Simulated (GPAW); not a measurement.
# ZrSeS (P3m1): changed settings of a GW run in GPAW

A base run on ZrSeS (P3m1), then changed inputs.

Method: LDA and many-body steps on it, plane waves, in GPAW 26.7.0.

Report form: the programs' logs are mostly left out.

## 1. The structure

Symmetry: P3m1, No. 156, trigonal system. Conventional cell: a = 3.750 Å, b = 3.750 Å, c = 6.235 Å, α = 90.00°, β = 90.00°, γ = 120.00°. Nearest to Zr lie 3 S at 2.57 Å and 3 Se at 2.70 Å. Se has 3 Zr at 2.70 Å nearest. Nearest to S lie 3 Zr at 2.57 Å. Farther neighbours and most contacts between anions are not listed.

Coordinates:

```xyz
3
Lattice="3.7500 0.0000 0.0000 -1.8750 3.2476 0.0000 0.0000 0.0000 6.2348" Properties=species:S:1:pos:R:3 pbc="T T T"
Zr    1.8750    1.0825    0.0780
Se    0.0000    2.1651    4.6972
S     0.0000    0.0000    1.4596
```

The cell and positions are those that the Materials Project relaxed with its own functionals (PBE, PBE+U or r2SCAN), kept fixed.

## 2. Base

This step: GPAW 26.7.0; G0W0 on LDA, plane waves, PAW.

G0W0 replaces the xc potential by the self-energy, built once from these orbitals. Only a window of levels is corrected, while the sums run over the empty bands that the input names.

run.py reads:

```python
import json
import numpy as np
from gpaw.mpi import world
from gpaw.response.g0w0 import G0W0

gw = G0W0('full.gpw',
    filename='gw',
    kpts=[0, 3],
    bands=(10, 14),
    ecut=48,
    nbands=57,
    integrate_gamma='WS',
    ppa=True)
gw.calculate()
res = {mode: {k: v for k, v in r.items() if k != 'sigma_eskwn'}
       for mode, r in gw.all_results.items()}

if world.rank == 0:
    with open('result.json', 'w') as f:
        json.dump(res, f, default=lambda x: x.tolist())
```

Started as:

```bash
$ mpirun -n 4 gpaw python run.py
```

It took 5.9 s on 4 MPI ranks of Arm Neoverse V2, shared host; peak memory 1.1 GiB; 23 s of CPU time.

Numbers from this step:

| Quantity | Value |
| --- | --- |
| G0W0 gap on the points computed | 1.696 eV |
| least direct G0W0 gap on the computed points | 2.348 eV |
| Z at the valence top | 0.7865 |
| Z at the conduction bottom | 0.7883 |
| starting gap on the mesh | 0.7674 eV |
| k of the valence top | 0, 0, 0 |
| k of the conduction bottom | 0.3333, 0, 0.5 |

The gap on the mesh goes from 0.77 eV to 1.70 eV, a correction of +0.93 eV.

## 3. Fit frequency of the plasmon pole

Edit run.py of step 2 so:

```diff
@@ -9,6 +9,7 @@
     bands=(10, 14),
-    ecut=48,
-    nbands=57,
+    ecut=64,
+    nbands=88,
     integrate_gamma='WS',
-    ppa=True)
+    ppa=True,
+    E0=50.0)
 gw.calculate()
```

Started as:

```bash
$ mpirun -n 4 gpaw python run.py
```

Wall time 7.3 s (4 MPI ranks); peak memory 1.2 GiB.

Numbers from this step:

| Quantity | Value |
| --- | --- |
| G0W0 gap on the points computed | 1.714 eV |
| least direct G0W0 gap on the computed points | 2.358 eV |
| Z at the valence top | 0.7924 |
| Z at the conduction bottom | 0.7971 |
| starting gap on the mesh | 0.7674 eV |
| k of the valence top | 0, 0, 0 |
| k of the conduction bottom | 0.3333, 0, 0.5 |

Against G0W0 in GPAW (3×3×2 mesh, 57 bands, screening to 48 eV, Godby-Needs plasmon pole), the gap moves by +0.018 eV.

## 4. Correction for sheets without truncation

Edit run.py of step 3 so:

```diff
@@ -11,5 +11,5 @@
     nbands=88,
-    integrate_gamma='WS',
+    integrate_gamma='sphere',
     ppa=True,
-    E0=50.0)
+    q0_correction=True)
 gw.calculate()
```

Started as:

```bash
$ mpirun -n 4 gpaw python run.py
```

Elapsed: 12 s, on 4 MPI ranks; peak memory 0.56 GiB.

The run stopped with an error after 12 s.

The fault put into this input: correction for sheets without truncation.

## 5. Side by side

Times are wall times on 4 MPI ranks of Arm Neoverse V2, shared host, good to a factor of about two.

```csv
run,mesh,bands,screening cutoff (eV),DFT gap (eV),gap on the mesh (eV),direct (eV),time
base,3×3×2,57,48,0.767,1.696,2.348,5.9 s
fit frequency of the plasmon pole,3×3×2,88,64,0.767,1.714,2.358,7.3 s
```

## 6. What came out

| Quantity | Value |
| --- | --- |
| base | 1.696 eV |
| fit frequency of the plasmon pole | 1.714 eV |
| known limits | not at the basis limit; no spin-orbit coupling; coarse k mesh |

**Reading.** Fit frequency of the plasmon pole: +0.018 eV against base (keys changed: ecut_chi, nbands and E0; the shift is their joint effect). Bands and cutoff are finite, so the gap is not at the basis limit. The miss can reach some tenths of an eV and take either sign; the mesh is an error of its own. These stock PAW sets were not made for GW; the filled d or f shell of Se lies in the frozen core, which bears on start and correction. In the G0W0 runs levels were corrected at 2 k points alone, so a gap called «on the mesh» is the least over those, and an edge elsewhere would be missed. A denser mesh or path gives a starting gap of 0.58 eV: the GW mesh misses a band edge, so its gaps are not the fundamental one. The 3×3×2 mesh is coarse for this cell, which bears on the long-range parts of exchange and screening. The many-body steps are scalar-relativistic: spin-orbit coupling is not in them.

[Paths, hosts, dates, memory and timing lines, banners, echoed tables and standing remarks are left out of the program output.]

[Logs are printed without paths, hosts, clocks, repeated set-up lines and the standing remarks that a program may print on its own settings, such as how far it seeks lower states.]

[Runs of the session that timed out or met a known fault of the program may be left out.]

[Hosts, paths, dates, database ids (printed as entryN), source tags and the programs' standing remarks are cut or masked in the printed files.]
